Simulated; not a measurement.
**V_K in KBr (Fm-3m), charge +1**

How does the lattice of KBr (Fm-3m) respond to V_K at charge +1, and which states lie at the filling edge? The model is a cell of 54 host atoms with 1 K taken out.

Program: an electronic-structure code. Level of theory: plane-wave PAW DFT, PBEsol; relaxation and single points of a defect supercell at fixed charge in a uniform background. Results are calculated unless marked as measured.

### Step 1. Set-up

The cell holds 53 atoms: 26 K and 27 Br. Cell: a = 13.895 Å, b = 13.895 Å, c = 13.895 Å, α = 60.0°, β = 60.0°, γ = 60.0°. It derives from KBr (space group Fm-3m). Nearest the centre at fractional (0.667, 0.667, 0.333): Br28 at 3.27 Å, Br44 at 3.27 Å, Br32 at 3.27 Å, Br34 at 3.27 Å, Br46 at 3.27 Å, Br50 at 3.27 Å, K15 at 4.63 Å, K39 at 4.63 Å. The cell carries charge +1.

Screening for the image-charge correction: ε∞ = 2.62, ε0 = 5.31, from a response run on this crystal (DFPT, PBEsol) at that run's own cell.

The cell's shortest repeat is 13.9 Å.

The run is spin-polarised, with the moment locked to 2 μB.

### Step 2. Relaxing the atoms, PBEsol

Each atom starts 0.05 Å or so off its site in a random direction: a symmetric start keeps its symmetry, and would miss off-centre moves and Jahn–Teller distortions. Forces are taken at one point at (¼, ¼, ¼). The cell holds 1 electron fewer than the neutral one, with a uniform background that keeps it neutral on the whole. The moment is locked at 2 μB to get this spin state; other moments, where tried, are runs of their own.

qp1_M2.relax/input.yaml

```yaml
crystal:
  lattice:
    - [0.0, 9.82489774, 9.82489774]
    - [9.82489774, 0.0, 9.82489774]
    - [9.82489774, 9.82489774, 0.0]
  atoms:
    - { symbol: K, position: [0.0, 0.0, 0.0] }
    - { symbol: Br, position: [0.16666667, 0.16666667, 0.16666667] }
    - { symbol: K, position: [0.0, 0.0, 0.33333333] }
    - { symbol: Br, position: [0.16666667, 0.16666667, 0.5] }
    - { symbol: K, position: [0.0, 0.0, 0.66666667] }
    - { symbol: Br, position: [0.16666667, 0.16666667, 0.83333333] }
    - { symbol: K, position: [0.0, 0.33333333, 0.0] }
    - { symbol: Br, position: [0.16666667, 0.5, 0.16666667] }
    - { symbol: K, position: [0.0, 0.33333333, 0.33333333] }
    - { symbol: Br, position: [0.16666667, 0.5, 0.5] }
    - { symbol: K, position: [0.0, 0.33333333, 0.66666667] }
    - { symbol: Br, position: [0.16666667, 0.5, 0.83333333] }
    - { symbol: K, position: [0.0, 0.66666667, 0.0] }
    - { symbol: Br, position: [0.16666667, 0.83333333, 0.16666667] }
    - { symbol: K, position: [0.0, 0.66666667, 0.33333333] }
    - { symbol: Br, position: [0.16666667, 0.83333333, 0.5] }
    - { symbol: K, position: [0.0, 0.66666667, 0.66666667] }
    - { symbol: Br, position: [0.16666667, 0.83333333, 0.83333333] }
    - { symbol: K, position: [0.33333333, 0.0, 0.0] }
    - { symbol: Br, position: [0.5, 0.16666667, 0.16666667] }
    - { symbol: K, position: [0.33333333, 0.0, 0.33333333] }
    - { symbol: Br, position: [0.5, 0.16666667, 0.5] }
    - { symbol: K, position: [0.33333333, 0.0, 0.66666667] }
    - { symbol: Br, position: [0.5, 0.16666667, 0.83333333] }
    - { symbol: K, position: [0.33333333, 0.33333333, 0.0] }
    - { symbol: Br, position: [0.5, 0.5, 0.16666667] }
    - { symbol: K, position: [0.33333333, 0.33333333, 0.33333333] }
    - { symbol: Br, position: [0.5, 0.5, 0.5] }
    - { symbol: K, position: [0.33333333, 0.33333333, 0.66666667] }
    - { symbol: Br, position: [0.5, 0.5, 0.83333333] }
    - { symbol: K, position: [0.33333333, 0.66666667, 0.0] }
    - { symbol: Br, position: [0.5, 0.83333333, 0.16666667] }
    - { symbol: K, position: [0.33333333, 0.66666667, 0.33333333] }
    - { symbol: Br, position: [0.5, 0.83333333, 0.5] }
    - { symbol: K, position: [0.33333333, 0.66666667, 0.66666667] }
    - { symbol: Br, position: [0.5, 0.83333333, 0.83333333] }
    - { symbol: K, position: [0.66666667, 0.0, 0.0] }
    - { symbol: Br, position: [0.83333333, 0.16666667, 0.16666667] }
    - { symbol: K, position: [0.66666667, 0.0, 0.33333333] }
    - { symbol: Br, position: [0.83333333, 0.16666667, 0.5] }
    - { symbol: K, position: [0.66666667, 0.0, 0.66666667] }
    - { symbol: Br, position: [0.83333333, 0.16666667, 0.83333333] }
    - { symbol: K, position: [0.66666667, 0.33333333, 0.0] }
    - { symbol: Br, position: [0.83333333, 0.5, 0.16666667] }
    - { symbol: K, position: [0.66666667, 0.33333333, 0.33333333] }
    - { symbol: Br, position: [0.83333333, 0.5, 0.5] }
    - { symbol: K, position: [0.66666667, 0.33333333, 0.66666667] }
    - { symbol: Br, position: [0.83333333, 0.5, 0.83333333] }
    - { symbol: K, position: [0.66666667, 0.66666667, 0.0] }
    - { symbol: Br, position: [0.83333333, 0.83333333, 0.16666667] }
    - { symbol: Br, position: [0.83333333, 0.83333333, 0.5] }
    - { symbol: K, position: [0.66666667, 0.66666667, 0.66666667] }
    - { symbol: Br, position: [0.83333333, 0.83333333, 0.83333333] }
  host:
    repeats: [3, 3, 3]
    atoms:
      - { symbol: K, position: [0.0, 0.0, 0.0] }
      - { symbol: Br, position: [0.5, 0.5, 0.5] }
total_charge: 1
basis:
  ecutwfc: 420
  xc_grid: 2
hamiltonian:
  xc: pbesol
  pseudopotentials: { kind: paw, paw: { folder: soft_1 }, xc_functional: pbe }
kpoints:
  mp_grid: { grid: [1, 1, 1], shift: [0.25, 0.25, 0.25] }
magnetization:
  spin_polarized: true
  initial_magnetization: 2
  spin_locking: { lock_magnetization: hard }
scf:
  occupations: { method: fixed }
  max_iter: 80
output:
  forces: true
  charged_corrections:
    epsilon: 2.62
    static_epsilon: 5.31
    defect_position: [0.666667, 0.666667, 0.333333]
relax:
  f_tol: 0.02
  max_steps: 80
  random_displacement: { amplitude: 0.05, seed: 7897 }
checkpoint:
  write: "../qp1_M2.relax.run"
  compress: false
  write_wavefunctions: true
  write_every: 100000
```

Command:

```sh
dft run input.yaml --threads 8 --pin off --max-ram 15073MiB --backend cpu --events-out ev --progress --plain --runs-dir out
```

Numbers of over 12 decimals in the logs are rounded to 6 here.

What it wrote:

```text
[... repeated set-up lines and file paths are left out, and long positions are rounded to six places ...]
Engine: dft, aarch64-unknown-linux-gnu
Pseudopotentials: kind: paw
Pseudopotential: K, paw, valence charge 9, recommended cutoff 420 eV (normal), soft_1/K.paw
Pseudopotential: Br, paw, valence charge 7, recommended cutoff 420 eV (normal), soft_1/Br.paw
Functional definition: PBEsol
  exchange = pbesol_x
  correlation = pbesol_c
Crystal: 53 atoms, lattice volume = 1896.768 Å³
Basis set: ecut = 420 eV, 37117 PW (Γ), exchange–correlation on 192×192×192 points (8 copies of the dense FFT grid, shifted against one another)
Bands: 265, of which v1, the nominal top of the filled ones, is band 211 counted from 1 (210 counted from 0)
Symmetry: 1 space group operations
k-points: 1
Non-local potential: K, projectors of the file, l = 0: 3, l = 1: 2, l = 2: 2
Non-local potential: Br, projectors of the file, l = 0: 2, l = 1: 2, l = 2: 2
PAW form: soft (Blöchl's): semilocal exchange-correlation on the pseudo side does not see the compensation charge
PAW frozen core: K, regenerated for the run's functional, and the local potential with it (the file was generated under x = pbe(κ = 0.804, μ = 0.219515), c = pbe(β = 0.066725))
PAW frozen core: Br, regenerated for the run's functional, and the local potential with it (the file was generated under x = pbe(κ = 0.804, μ = 0.219515), c = pbe(β = 0.066725))
PAW one-centre angular grid: K, 110 points (default); XC on 64 Gauss nodes
PAW one-centre angular grid: Br, 110 points (default); XC on 64 Gauss nodes
Initial density: superposition of atomic densities (chi_scale 0.1, normalization cell, long waves kept (reshape's long-wave potential 0.20 eV rms))
Starting moments: Σ|m| = 2 μB on 53 of 53 sites
Initial wavefunctions: pseudopotential atomic-orbital guess
Functional: x = pbesol(κ = 0.804, μ = 0.123457), c = pbesol(β = 0.046)
SCF iter   1: F=—  HF=-113413.509762 eV  |F-HF|=—  |Δ(HF+E_count)|=         —  Δρ=2.09e-2 (↑1.78e-2 ↓2.09e-2)  dr2=5.32e1  dr2_m=2.30e-1  M=2.000 μB ∫|m|=2.086 μB  β_m=0.30  ethr=3.10e-3  ⟨swp⟩=7.0  Hψ=1534  notcnv=0  defer=102
preconditioner: auto → Resta (q_TF=auto, 2.124 Å⁻¹)  ε∞=2.3  [insulator: Δε(μ)=0.072 eV  Ē_g=14.117 eV  n_scr=330 (ndim 8)  ℏωp=16.4 eV  f_vac=0.008  ε∞_Penn≈2.3]
spin=Collinear: Resta preconditioning applied to the charge; magnetization (m = ρ↑ − ρ↓) channel mixes plain (no charge-response kernel on spin).
SCF iter   2: F=—  HF=-113399.479605 eV  |F-HF|=—  |Δ(HF+E_count)|=    1.40e1  Δρ=1.36e-2 (↑9.67e-3 ↓1.36e-2)  dr2=2.17e1  dr2_m=2.74e-1  M=2.000 μB ∫|m|=2.104 μB  β_m=0.46  ethr=3.10e-3  ⟨swp⟩=3.0  Hψ=921  notcnv=0  defer=103
SCF iter   3: F=—  HF=-113394.233380 eV  |F-HF|=—  |Δ(HF+E_count)|=    5.25e0  Δρ=1.08e-2 (↑3.86e-3 ↓1.08e-2)  dr2=1.09e1  dr2_m=3.66e-1  M=2.000 μB ∫|m|=2.164 μB  β_m=0.41  ethr=3.10e-3  ⟨swp⟩=3.0  Hψ=1097  notcnv=0  defer=104
SCF iter   4: F=—  HF=-113392.382283 eV  |F-HF|=—  |Δ(HF+E_count)|=    1.85e0  Δρ=6.32e-3 (↑2.68e-3 ↓6.32e-3)  dr2=3.49e0  dr2_m=1.25e-1  M=2.000 μB ∫|m|=2.129 μB  β_m=0.67  ethr=2.59e-3  ⟨swp⟩=1.5  Hψ=568  notcnv=0  defer=104
SCF iter   5: F=—  HF=-113392.147824 eV  |F-HF|=—  |Δ(HF+E_count)|=   2.34e-1  Δρ=8.36e-3 (↑1.59e-3 ↓8.36e-3)  dr2=5.53e0  dr2_m=2.80e-1  M=2.000 μB ∫|m|=2.144 μB  β_m=0.62  ethr=8.26e-4  ⟨swp⟩=3.0  Hψ=808  notcnv=0  defer=104
SCF iter   6: F=—  HF=-113392.285008 eV  |F-HF|=—  |Δ(HF+E_count)|=   1.37e-1  Δρ=8.99e-3 (↑9.55e-4 ↓8.99e-3)  dr2=7.37e0  dr2_m=3.22e-1  M=2.000 μB ∫|m|=2.157 μB  β_m=0.42  ethr=8.26e-4  ⟨swp⟩=2.5  Hψ=944  notcnv=0  defer=104
SCF iter   7: F=—  HF=-113392.047150 eV  |F-HF|=—  |Δ(HF+E_count)|=   2.38e-1  Δρ=7.01e-3 (↑8.71e-4 ↓7.01e-3)  dr2=4.26e0  dr2_m=1.90e-1  M=2.000 μB ∫|m|=2.139 μB  β_m=0.45  ethr=8.26e-4  ⟨swp⟩=2.5  Hψ=620  notcnv=0  defer=103
SCF iter   8: F=—  HF=-113391.791737 eV  |F-HF|=—  |Δ(HF+E_count)|=   2.55e-1  Δρ=3.05e-3 (↑5.22e-4 ↓3.05e-3)  dr2=7.16e-1  dr2_m=3.74e-2  M=2.000 μB ∫|m|=2.071 μB  β_m=0.35  ethr=8.26e-4  ⟨swp⟩=1.5  Hψ=567  notcnv=0  defer=103
SCF iter   9: F=—  HF=-113391.798372 eV  |F-HF|=—  |Δ(HF+E_count)|=   6.64e-3  Δρ=3.67e-3 (↑3.62e-4 ↓3.67e-3)  dr2=1.04e0  dr2_m=5.86e-2  M=2.000 μB ∫|m|=2.075 μB  β_m=0.53  ethr=1.70e-4  ⟨swp⟩=1.0  Hψ=431  notcnv=0  defer=103
SCF iter  10: F=—  HF=-113391.847882 eV  |F-HF|=—  |Δ(HF+E_count)|=   4.95e-2  Δρ=5.29e-3 (↑3.29e-4 ↓5.29e-3)  dr2=2.35e0  dr2_m=1.17e-1  M=2.000 μB ∫|m|=2.088 μB  β_m=0.35  ethr=1.70e-4  ⟨swp⟩=2.5  Hψ=621  notcnv=0  defer=104
SCF iter  11: F=—  HF=-113391.776851 eV  |F-HF|=—  |Δ(HF+E_count)|=   7.10e-2  Δρ=1.97e-3 (↑2.08e-4 ↓1.97e-3)  dr2=2.98e-1  dr2_m=1.71e-2  M=2.000 μB ∫|m|=2.068 μB  β_m=0.45  ethr=1.70e-4  ⟨swp⟩=1.0  Hψ=431  notcnv=0  defer=103
SCF iter  12: F=—  HF=-113391.766042 eV  |F-HF|=—  |Δ(HF+E_count)|=   1.08e-2  Δρ=2.65e-3 (↑1.96e-4 ↓2.65e-3)  dr2=5.36e-1  dr2_m=2.94e-2  M=2.000 μB ∫|m|=2.072 μB  β_m=0.36  ethr=7.07e-5  ⟨swp⟩=2.5  Hψ=451  notcnv=0  defer=104
SCF iter  13: F=—  HF=-113391.754895 eV  |F-HF|=—  |Δ(HF+E_count)|=   1.11e-2  Δρ=8.76e-4 (↑1.16e-4 ↓8.76e-4)  dr2=4.15e-2  dr2_m=3.48e-3  M=2.000 μB ∫|m|=2.066 μB  β_m=0.32  ethr=7.07e-5  ⟨swp⟩=1.0  Hψ=497  notcnv=0  defer=103
SCF iter  14: F=—  HF=-113391.754596 eV  |F-HF|=—  |Δ(HF+E_count)|=   2.99e-4  Δρ=6.93e-4 (↑9.53e-5 ↓6.93e-4)  dr2=3.44e-2  dr2_m=2.11e-3  M=2.000 μB ∫|m|=2.066 μB  β_m=0.30  ethr=9.82e-6  ⟨swp⟩=2.0  Hψ=438  notcnv=0  defer=104
SCF iter  15: F=—  HF=-113391.757457 eV  |F-HF|=—  |Δ(HF+E_count)|=   2.86e-3  Δρ=1.27e-3 (↑8.72e-5 ↓1.27e-3)  dr2=1.26e-1  dr2_m=6.79e-3  M=2.000 μB ∫|m|=2.069 μB  β_m=0.21  ethr=8.14e-6  ⟨swp⟩=2.0  Hψ=511  notcnv=0  defer=104  recentre
SCF iter  16: F=—  HF=-113391.753952 eV  |F-HF|=—  |Δ(HF+E_count)|=   3.50e-3  Δρ=5.05e-4 (↑7.59e-5 ↓5.05e-4)  dr2=1.82e-2  dr2_m=1.14e-3  M=2.000 μB ∫|m|=2.067 μB  β_m=0.16  ethr=8.14e-6  ⟨swp⟩=1.5  Hψ=438  notcnv=0  defer=104
SCF iter  17: F=—  HF=-113391.753647 eV  |F-HF|=—  |Δ(HF+E_count)|=   3.06e-4  Δρ=1.90e-4 (↑7.02e-5 ↓1.90e-4)  dr2=2.07e-3  dr2_m=1.83e-4  M=2.000 μB ∫|m|=2.067 μB  β_m=0.18  ethr=4.31e-6  ⟨swp⟩=1.0  Hψ=431  notcnv=0  defer=103
SCF iter  18: F=—  HF=-113391.753180 eV  |F-HF|=—  |Δ(HF+E_count)|=   4.67e-4  Δρ=9.99e-5 (↑5.74e-5 ↓9.99e-5)  dr2=5.46e-4  dr2_m=5.24e-5  M=2.000 μB ∫|m|=2.067 μB  β_m=0.28  ethr=4.91e-7  ⟨swp⟩=1.0  Hψ=479  notcnv=0  defer=102
SCF iter  19: F=—  HF=-113391.753258 eV  |F-HF|=—  |Δ(HF+E_count)|=   7.78e-5  Δρ=1.87e-4 (↑3.21e-5 ↓1.87e-4)  dr2=2.76e-3  dr2_m=1.53e-4  M=2.000 μB ∫|m|=2.068 μB  β_m=0.20  ethr=1.29e-7  ⟨swp⟩=1.5  Hψ=603  notcnv=0  defer=102  recentre
[...]
SCF iter  27: F=-113391.753227 eV  HF=-113391.753227 eV  |F-HF|=4.23e-8  |Δ(HF+E_count)|=   2.53e-7  Δρ=1.49e-6 (↑9.58e-7 ↓1.49e-6)  dr2=1.89e-7  dr2_m=6.25e-9  M=2.000 μB ∫|m|=2.068 μB  ethr=7.10e-10  ⟨swp⟩=1.0  Hψ=1020  notcnv=0
SCF 1 converged in 27 iterations: F = -113391.753227 eV  dr2 = 1.89e-7
  greatest PAW one-centre occupation: 0.987 electrons in one spin orbital (limit 2), on the K atom at site 0 (counted from 0), in its partial waves of l = 0
relax step   1: F+E_penalty+E_count = -113391.75322698 eV  Δ(F+E_penalty+E_count) = +0.000e0 eV  max|allowed force component| = 1.351e-1 eV/Å  Δτ_max = 0.0000 Å  (27 SCF iters, dr2 threshold 1.00e-5 eV, accepted)
[... the SCF cycles and remarks between the steps are left out from here to the last step ...]
relax step   2: F+E_penalty+E_count = -113391.85547643 eV  Δ(F+E_penalty+E_count) = -1.022e-1 eV  max|allowed force component| = 8.045e-2 eV/Å  Δτ_max = 0.0679 Å  (18 SCF iters, dr2 threshold 1.14e-6 eV, accepted)
relax step   3: F+E_penalty+E_count = -113391.89148051 eV  Δ(F+E_penalty+E_count) = -3.600e-2 eV  max|allowed force component| = 1.108e-2 eV/Å  Δτ_max = 0.0761 Å  (17 SCF iters, dr2 threshold 4.05e-7 eV, accepted)
iter 1 solved again at ethr=4.57e-12 eV; its pass at ethr=3.10e-3 eV (dr2=1.93e-8 eV) is discarded
SCF iter   1: F=—  HF=-113391.891480 eV  |F-HF|=—  |Δ(HF+E_count)|=         —  Δρ=4.67e-7 (↑3.12e-7 ↓4.67e-7)  dr2=1.97e-8  dr2_m=6.74e-10  M=2.000 μB ∫|m|=2.070 μB  β_m=0.30  ethr=4.57e-12  ⟨swp⟩=1.0  Hψ=1382  notcnv=0  defer=102
SCF iter   2: F=—  HF=-113391.891481 eV  |F-HF|=—  |Δ(HF+E_count)|=   1.10e-8  Δρ=1.14e-6 (↑2.36e-7 ↓1.14e-6)  dr2=1.14e-7  dr2_m=5.44e-9  M=2.000 μB ∫|m|=2.070 μB  β_m=0.22  ethr=4.57e-12  ⟨swp⟩=2.0  Hψ=903  notcnv=0  recentre
iter 3 did not close the SCF: its close was put off for a magnetic moment that had not settled (scf_convergence_deferred on its scf_iter line)
SCF iter   3: F=-113391.891481 eV  HF=-113391.891481 eV  |F-HF|=7.14e-9  |Δ(HF+E_count)|=   2.20e-9  Δρ=5.66e-7 (↑2.33e-7 ↓5.66e-7)  dr2=2.85e-8  dr2_m=1.24e-9  M=2.000 μB ∫|m|=2.070 μB  β_m=0.20  ethr=4.57e-12  ⟨swp⟩=1.0  Hψ=972  notcnv=0
iter 4 did not close the SCF: its close was put off for a magnetic moment that had not settled (scf_convergence_deferred on its scf_iter line)
SCF iter   4: F=-113391.891481 eV  HF=-113391.891481 eV  |F-HF|=2.91e-9  |Δ(HF+E_count)|=   7.61e-9  Δρ=3.97e-7 (↑1.50e-7 ↓3.97e-7)  dr2=1.39e-8  dr2_m=5.94e-10  M=2.000 μB ∫|m|=2.070 μB  β_m=0.17  ethr=4.57e-12  ⟨swp⟩=1.0  Hψ=985  notcnv=0
SCF iter   5: F=-113391.891481 eV  HF=-113391.891481 eV  |F-HF|=6.40e-10  |Δ(HF+E_count)|=   6.43e-9  Δρ=9.68e-8 (↑5.45e-8 ↓9.68e-8)  dr2=1.06e-9  dr2_m=2.44e-11  M=2.000 μB ∫|m|=2.070 μB  ethr=3.29e-12  ⟨swp⟩=1.0  Hψ=1085  notcnv=0
SCF 4 converged in 5 iterations: F = -113391.891481 eV  dr2 = 1.06e-9
relax step   4: F+E_penalty+E_count = -113391.89148052 eV  Δ(F+E_penalty+E_count) = -1.289e-8 eV  max|allowed force component| = 1.108e-2 eV/Å  Δτ_max = 0.0000 Å  (5 SCF iters, accepted)
NSCF: frozen V_eff on 1 k-points
the search or the solves at the SCF's close seem to have found levels that the self-consistency loop had missed (the run counts 4). By its estimate they hold under 1e-12 electrons; where the run keeps them, the occupations were computed again with them
SCF converged after 5 iterations
Magnetization: 2.0000 μB (212.0000 up, 210.0000 down)
Absolute magnetization: 2.0554 μB (∫|ρ↑−ρ↓|, with the PAW one-centre terms)
Spin contamination: 0.0005 ħ² per cell (⟨S²⟩ above its minimum at these occupations)
Per-site moments (μB) at R_I (Å): [(0.00116044, 1.314224), (0.055748, 1.351385), (0.000114926, 1.347872), [... 50 left out ...]
Free energy (F): -113391.891481 eV
Harris-Foulkes:  -113391.891481 eV  (|F-HF|=6.40e-10)
Internal energy: -113391.891481 eV  (E = F + TS)
E sigma→0 (E₀):  -113391.891481 eV
Fermi energy:    0.892265 (↑ 0.865943, ↓ 0.892265) eV
--- Per-component energies (eV) ---
  E_band       = -3510.466400
  E_kinetic    = 10183.862017
  E_local      = -21940.765774  (includes V_loc(G=0)·N_el)
  E_nonlocal   = 1751.167640
  E_hartree    = 7317.480897
  E_xc         = -8745.139589
  E_vxc        = -7218.868575  (∫ρ·V_xc dr)
  E_paw        = -81073.580112  (= ΣΔE_a)
  E_vpaw       = -920.823261  (= ΣTr[D̂ρ^β])
  E_aug_tail   = -0.000146  (compensation charges beyond the density's cutoff)
  E_ewald      = -20890.212745
  E_core_change = 5.296332  (= ΣΔE_core)
  E_smearing   = -0.000000  (= −TS)
  E_closure    = 0.000000  (closes the sum)
  E_deformation_potential = 9.394226  (in the stress; not in F)
  Σ components = -113391.891481   (vs F -113391.891481, Δ=0.00e0)
--- Forces (eV/Å), atoms counted from 1 ---
  atom   1  K     -0.00188600    -0.00118000     0.00110034
  atom   2  Br    -0.00187761     0.00011997    -0.00147325
  [... 10 atoms left out ...]
  atom  13  K      0.00184731    -0.00035159     0.00145239
  [... 1 atom left out ...]
  atom  15  K     -0.00223208    -0.00368891     0.00028337
  [... 12 atoms left out ...]
  atom  28  Br     0.00255215    -0.00075251    -0.01107555
  [... 3 atoms left out ...]
  atom  32  Br     0.00055663    -0.00972645     0.00148122
  [... 1 atom left out ...]
  atom  34  Br     0.00928329     0.00063701     0.00434256
  [... 9 atoms left out ...]
  atom  44  Br    -0.00865487     0.00336656     0.00431666
  [... 1 atom left out ...]
  atom  46  Br     0.00087850     0.00747506     0.00071498
  atom  47  K     -0.00202307    -0.00347934    -0.00005618
  [... 2 atoms left out ...]
  atom  50  Br    -0.00119121    -0.00033792     0.00595886
  [... 1 atom left out ...]
  atom  52  K      0.00017089    -0.00169387    -0.00525189
  [... 1 atom left out ...]
  max |Σ_I F_I| component: 4.47e-6 eV/Å
--- Charged-cell corrections in eV (Makov–Payne, q = +1.000 e, ε = 5.310) ---
  F (periodic)     = -113391.891481  (uncorrected; the corrections below are reported, never added to it)
  E_corr1          = +0.316370  (monopole, q²α_M/2εL)
  F Makov-Payne    = -113391.575110  (F + E_corr1; no measured alignment; for a localised charge, not one spread in a band: unchecked)
  no potential alignment in this run, which stands beside a crystal: run the host's input off dft write-host-input, and read the two finished runs by dft place-levels (neither reads a slab, a wire or a sheet, whose cell leaves a vacuum)
--- Band table (eV) ---
  k-point 0 ↑: bands = ["-26.5734", "-26.5722", "-26.5714", "-26.5709", [... 257 left out ...] "8.8778", "8.9033", "8.9038", "9.0404"]
  k-point 0 ↓: bands = ["-26.5733", "-26.5721", "-26.5713", "-26.5708", [... 257 left out ...] "8.8974", "8.9147", "8.9153", "9.0476"]
--- Relaxed structure (4 steps of the walk, 4 accepted, 0 SCFs on fresh bases) ---
  F+E_penalty+E_count = -113391.89148052 eV   max|allowed force component| = 1.108e-2 eV/Å
  atoms:
    - { symbol: K, position: [0.002412, 0.001449, -0.001768] }
    - { symbol: Br, position: [0.166772, 0.166725, 0.166641] }
    [... 10 atoms left out ...]
    - { symbol: K, position: [-0.003191, 0.666180, 0.003084] }
    [... 1 atom left out ...]
    - { symbol: K, position: [-0.002013, 0.666320, 0.333265] }
    [... 12 atoms left out ...]
    - { symbol: Br, position: [0.494557, 0.493490, 0.505570] }
    [... 3 atoms left out ...]
    - { symbol: Br, position: [0.494193, 0.839027, 0.160363] }
    [... 1 atom left out ...]
    - { symbol: Br, position: [0.493796, 0.839016, 0.506026] }
    [... 9 atoms left out ...]
    - { symbol: Br, position: [0.839136, 0.493437, 0.160171] }
    [... 1 atom left out ...]
    - { symbol: Br, position: [0.840114, 0.493412, 0.506100] }
    - { symbol: K, position: [0.667132, 0.336205, 0.663436] }
    [... 2 atoms left out ...]
    - { symbol: Br, position: [0.840233, 0.839350, 0.160219] }
    [... 1 atom left out ...]
    - { symbol: K, position: [0.667060, 0.666525, 0.663616] }
    [... 1 atom left out ...]
```

Run time: 2.5 min. Hardware: 8 threads of Arm Neoverse V2, shared host; peak memory 5 GiB.

Step by step:

```csv
step,energy less that of the first step (eV),largest force component (eV/Å)
1,0.0000,0.1351
2,-0.1022,0.0805
3,-0.1383,0.0111
4,-0.1383,0.0111
```

The atoms that moved most (Å, from the sites as typed, ahead of the random displacement, the mean shift of all atoms taken out):

```csv
atom,dx,dy,dz,length
Br50,0.002,0.005,0.128,0.128
Br46,0.001,0.127,0.003,0.127
Br44,-0.123,-0.006,-0.007,0.123
Br34,0.121,-0.001,-0.004,0.121
Br32,0.000,-0.118,0.000,0.118
Br28,-0.003,0.002,-0.117,0.117
K9,0.033,-0.034,-0.002,0.047
K13,0.031,0.000,-0.035,0.047
```

The largest force component ends at 0.0111 eV/Å, within the tolerance of 0.02 eV/Å. The energy fell by 0.14 eV, counted from the randomly displaced start.

The atoms nearest to the centre after the run:

```csv
atom,distance (Å)
Br34,3.390
Br28,3.392
Br32,3.394
Br46,3.402
Br50,3.402
Br44,3.403
K37,4.587
K21,4.587
K9,4.588
K35,4.588
K13,4.588
K47,4.589
K39,4.591
K52,4.591
K33,4.597
K15,4.601
```

(Continued in part 2 of 2.)

[Logs are printed without paths, hosts, clocks, repeated set-up lines and the standing remarks that a program may print on its own settings, such as how far it seeks lower states.]

[Hosts, paths, dates, database ids (printed as entryN), source tags and the programs' standing remarks are cut or masked in the printed files.]

[A defect's name tells the site on which it was built; relaxed atoms can leave that site.]

[For some hosts the program warned that the k-mesh of the response run may be too coarse for force constants and the static dielectric constant; such warnings are not shown here.]
